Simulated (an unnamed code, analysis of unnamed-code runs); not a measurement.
# A hop of Na in CsCaF3 (Pm-3m), charge +1, part 2 of 2

Wanted: path and barrier of a jump of Na in CsCaF3 (Pm-3m) at charge +1. The case: Na_i hop between interstitial places, in a cell of 40 host atoms with 1 Na put in.

unnamed code; plane-wave PAW DFT, PBEsol; nudged elastic band between two relaxed defect structures at fixed charge in a uniform background.

So far, barrier forward (eV): step 4 (nudged elastic band, charge +1) 0.481.

### Step 5. Single point at the top of the path, PBEsol

A single point at the top of the band gives the levels near the gap and the populations there.

This step: plane-wave PAW DFT, PBEsol; single point of a defect supercell on a structure of the PBEsol path.

Input file qp1.top.probe/input.yaml:

```yaml
crystal:
  lattice:
    - [8.98746522, 0.0, 0.0]
    - [0.0, 8.98746522, 0.0]
    - [0.0, 0.0, 8.98746522]
  atoms:
    - { symbol: Cs, position: [0.00106217, -0.06823387, -0.06795791] }
    - { symbol: Ca, position: [0.25825283, 0.26494909, 0.26539821] }
    - { symbol: F, position: [-0.00071389, 0.29417828, 0.29448965] }
    - { symbol: F, position: [0.2027968, 0.01593725, 0.23974857] }
    - { symbol: F, position: [0.20269868, 0.23904676, 0.01643699] }
[... 2 atom lines left out ...]
    - { symbol: F, position: [4.755e-05, 0.23218962, 0.7454882] }
[... 2 atom lines left out ...]
    - { symbol: Cs, position: [2.017e-05, 0.50406863, 0.00164265] }
[... 1 atom line left out ...]
    - { symbol: F, position: [4.173e-05, 0.74508217, 0.23265549] }
[... 8 atom lines left out ...]
    - { symbol: Ca, position: [0.73994103, 0.26531596, 0.26576131] }
[... 1 atom line left out ...]
    - { symbol: F, position: [0.79473004, 0.01617233, 0.2401365] }
    - { symbol: F, position: [0.79481764, 0.23941781, 0.01666789] }
[... 15 atom lines left out ...]
    - { symbol: Na, position: [-0.00198294, 0.13547222, 0.13627907] }
total_charge: 1
basis:
  ecutwfc: 420
  xc_grid: 2
hamiltonian:
  xc: pbesol
kpoints:
  mp_grid: { grid: [1, 1, 1] }
scf:
  occupations: { method: fixed }
  max_iter: 80
output:
  forces: true
  eigenvalues: true
  eigenstates: { localisation: true }
  populations: true
  write_density: true
  write_potential: true
  volumetric_format: npy
  elf: true
checkpoint:
  write: "../qp1.top.probe.run"
  compress: false
  write_wavefunctions: false
  write_every: 100000
```

Run with:

```sh
$ dft run input.yaml --threads 4 --pin off --max-ram 7536MiB --backend cpu --events-out ev --progress --plain --runs-dir out
```

Wall time 6.3 s (4 threads of Arm Neoverse V1, shared host); peak memory 0.81 GiB; 23 s of CPU time.

Read from the output:

* free energy: -79800.7415 eV

From eigenstates.tsv, first k-point; energies on the run's zero. The participation number counts the atoms that a state is spread over, of 41; bands count from 0.

| spin | band | energy (eV) | occupation | participation | largest share on | share |
| --- | --- | --- | --- | --- | --- | --- |
| both | 158 | 2.915 | 2.00 | 7.9 | F13 | 0.21 |
| both | 159 | 2.926 | 2.00 | 15.4 | F25 | 0.10 |
| both | 160 | 2.941 | 2.00 | 14.5 | F33 | 0.11 |
| both | 161 | 2.949 | 2.00 | 18.7 | F5 | 0.09 |
| both | 162 | 2.973 | 2.00 | 18.5 | F8 | 0.11 |
| both | 163 | 3.002 | 2.00 | 13.7 | F8 | 0.12 |
| both | 164 | 9.962 | 0.00 | 38.0 | F23 | 0.04 |
| both | 165 | 11.019 | 0.00 | 26.7 | Cs1 | 0.09 |
| both | 166 | 11.070 | 0.00 | 27.4 | Cs36 | 0.09 |
| both | 167 | 11.094 | 0.00 | 13.1 | Ca17 | 0.15 |
| both | 168 | 11.379 | 0.00 | 30.0 | Cs21 | 0.06 |

Under PBEsol at the zone centre alone, the highest filled state is spread over 14 of 41 atoms, and the lowest empty one, 6.96 eV above it, is spread over 38 of 41 atoms.

Valence electrons by atom (Löwdin), nearest atoms first, with the excess over far atoms of the same element, which can also hold differences between inequivalent host sites (the log counts sites from 0):

| atom | distance from the centre (Å) | electrons | excess |
| --- | --- | --- | --- |
| Na41 | 0.14 | 8.276 | - |
| F3 | 2.15 | 7.765 | 0.001 |
| F5 | 2.31 | 7.761 | -0.004 |
| F4 | 2.31 | 7.761 | -0.004 |
| F25 | 2.33 | 7.761 | -0.004 |
| F24 | 2.33 | 7.761 | -0.004 |
| Cs1 | 2.45 | 8.038 | -0.063 |
| Ca2 | 2.93 | 8.249 | -0.018 |

Valence density in the bc plane at fractional x = 1.000, through the centre, with atoms of Cs and F and Na within 0.45 Å of it. It is the smooth field of the valence electrons, not physical close to the nuclei.

Values in e/Å³, 13 rows by 16 columns, each cell a mean:
```
 1  0  0  0  0  0  1  1  1  1  0  0  0  1  1  1
 1  0  0  0  0  0  0  0  0  0  0  0  0  1  1  1
 0  0  1  4  3  0  0  0  0  0  0  2  2  0  0  0
 0  0  1  7  5  0  0  0  0  0  1  9  5  0  0  0
 0  0  0  0  0  0  0  0  0  0  0  1  1  0  0  0
 1  1  0  0  0  0  1  1  1  1  0  0  0  0  1  1
 0  1  0  0  0  0  1  1  0  1  0  0  0  0  1  1
 1  1  0  0  0  0  0  1  1  1  0  0  0  0  0  1
 0  0  0  1  5  4  0  0  0  0  0  0  0  0  0  0
 0  0  0  1  6  4  0  0  0  0  0  5  7  1  0  0
 0  3  8  1  0  0  0  0  0  0  0  3  4  1  0  0
 0  4 10  2  0  0  0  1  1  0  0  0  0  0  0  0
 1  0  0  0  0  0  1  1  1  1  0  0  0  0  1  1
```
Columns run along b (9.0 Å), rows up along c (9.0 Å). Atoms in or near the plane, at fractional coordinates: Cs at (0.93, 0.93), F at (0.29, 0.29), Cs at (0.00, 0.50), F at (0.23, 0.75), Cs at (0.50, 0.00), F at (0.75, 0.23), Cs at (0.51, 0.51), F at (0.73, 0.73), Na at (0.14, 0.14).

Electrostatic potential energy in the bc plane at fractional x = 1.000, through the centre, with atoms of Cs and F and Na within 0.45 Å of it. With pseudopotentials it is smooth inside the atoms' cores, unlike the true potential.

Ten even steps from '0' (-37 eV) to '9' (11 eV), each cell a mean:
```
3689999998444435899864444
3689999998643347899863444
4689999999876678999974344
6899999999998899999986444
8999833799999999976798777
9999400399999999820289999
9999500499999999710189999
9999966899999999842499999
7789999999877789999999987
4468999999744457999999854
4347999998534435899998644
4446999998444444899998534
4447999998544435899998634
3468999999744447999999754
6789999899876678999999976
8999994138999999999999999
9999981006999999985699999
9998983027999999940059999
9876788679999999930059999
9730168999999999973489999
8610058999887789999999999
8730168998754458999999888
7776789998534436899998666
5788899997444435899985433
```
Columns run along b (9.0 Å; values clipped at the 3rd and 97th percentile), rows up along c (9.0 Å). Atoms in or near the plane, at fractional coordinates: Cs at (0.93, 0.93), F at (0.29, 0.29), Cs at (0.00, 0.50), F at (0.23, 0.75), Cs at (0.50, 0.00), F at (0.75, 0.23), Cs at (0.51, 0.51), F at (0.73, 0.73), Na at (0.14, 0.14).

ELF in the bc plane at fractional x = 1.000, through the centre, with atoms of Cs and F and Na within 0.45 Å of it. It is the smooth field of the valence electrons, not physical close to the nuclei.

Ten even steps from '_' (0.01) to '@' (0.89), each cell a mean:
```
@@@@++__________::%%@@##::::%%@@##..__==@@@@++..==
%%@@**..________..**@@@@%%%%@@@@==____--@@@@--__..
@@@@==____::::..__::##@@@@@@%%==..____..##@@**==**
@@**....==####++::__::++**++--__..--==::::##@@@@@@
**::__==%%%%%%%%++..____..____..++%%%%##::::**%%%%
..__..**%%##**%%##::__________==%%%%##%%**....::--
____..++%%####%%##::__________==%%%%++%%%%--______
--..__::##%%%%%%==____--==--....**%%%%%%##::__..--
@@%%==__..++++--____++%%@@@@**..::++##**::__::##@@
@@@@%%==____..____==@@@@@@@@@@##::..::..__::##@@@@
--##@@%%--______::%%@@%%--==%%@@**..______++@@@@++
__==@@@@++______--%%@@++____**@@%%::____..##@@%%..
::**@@@@==______..**@@##----%%@@%%::____..##@@@@==
%%@@@@**..__::::..::##@@@@@@@@@@++________==%%@@@@
@@@@##::__--**##**::::##@@@@%%++..__....____==%%@@
++==..__..##%%%%@@##....==++--____--++++--____::++
________--%%%%++##%%==__________==%%%%%%##--______
________..**%%##%%%%==________::##%%####%%**..____
____--==::..**%%%%**..________::##%%**##%%**..____
__--**++++::..==--..__..----..__==%%%%%%%%==..____
__==++--==++________==##@@%%**....==****==..______
..::++++**==______==@@@@@@@@@@##..__....__..--++++
**....==--______::##@@%%++++@@@@++..____::**@@@@@@
@@##..__________--%%@@++____##@@##::__::##@@@@%%@@
```
Columns run along b (9.0 Å), rows up along c (9.0 Å). Atoms in or near the plane, at fractional coordinates: Cs at (0.93, 0.93), F at (0.29, 0.29), Cs at (0.00, 0.50), F at (0.23, 0.75), Cs at (0.50, 0.00), F at (0.75, 0.23), Cs at (0.51, 0.51), F at (0.73, 0.73), Na at (0.14, 0.14).

The distance between the highest filled and the lowest empty level goes from 7.04 eV at the start to 6.96 eV at the top.

### Step 6. Results

* barrier forward: 0.48 eV
* barrier backward: 0.48 eV
* end less start: 0.00 eV
* hop length: 3.18 Å
* band iterations, as the log counts them: 9

What this shows: The top of the band lies 0.48 eV above the start and 0.48 eV above the end, which are alike in energy and neighbours. With an assumed prefactor of 1e13 per second it gives one hop a second along this one path at about 190 K; whether such hops link up through the crystal wasn't checked. At the top Na41 stands 2.01 Å from its nearest F, 0.13 Å closer than at the start. The order of the top as a saddle was not checked for all atoms, so a bent path could be lower. No image-charge correction is applied; it largely cancels along a path if the charge stays localised alike. Keep in mind: sampling at the zone centre alone can move energies of charged and open-shell states by tenths of an eV or more in cells of this size; periodic copies of the defect are only 9.0 Å apart; spin–orbit coupling, which can matter with heavy atoms, is left out.

[Logs are printed without paths, hosts, clocks, repeated set-up lines and the standing remarks that a program may print on its own settings, such as how far it seeks lower states.]

[Hosts, paths, dates, database ids (printed as entryN), source tags and the programs' standing remarks are cut or masked in the printed files.]
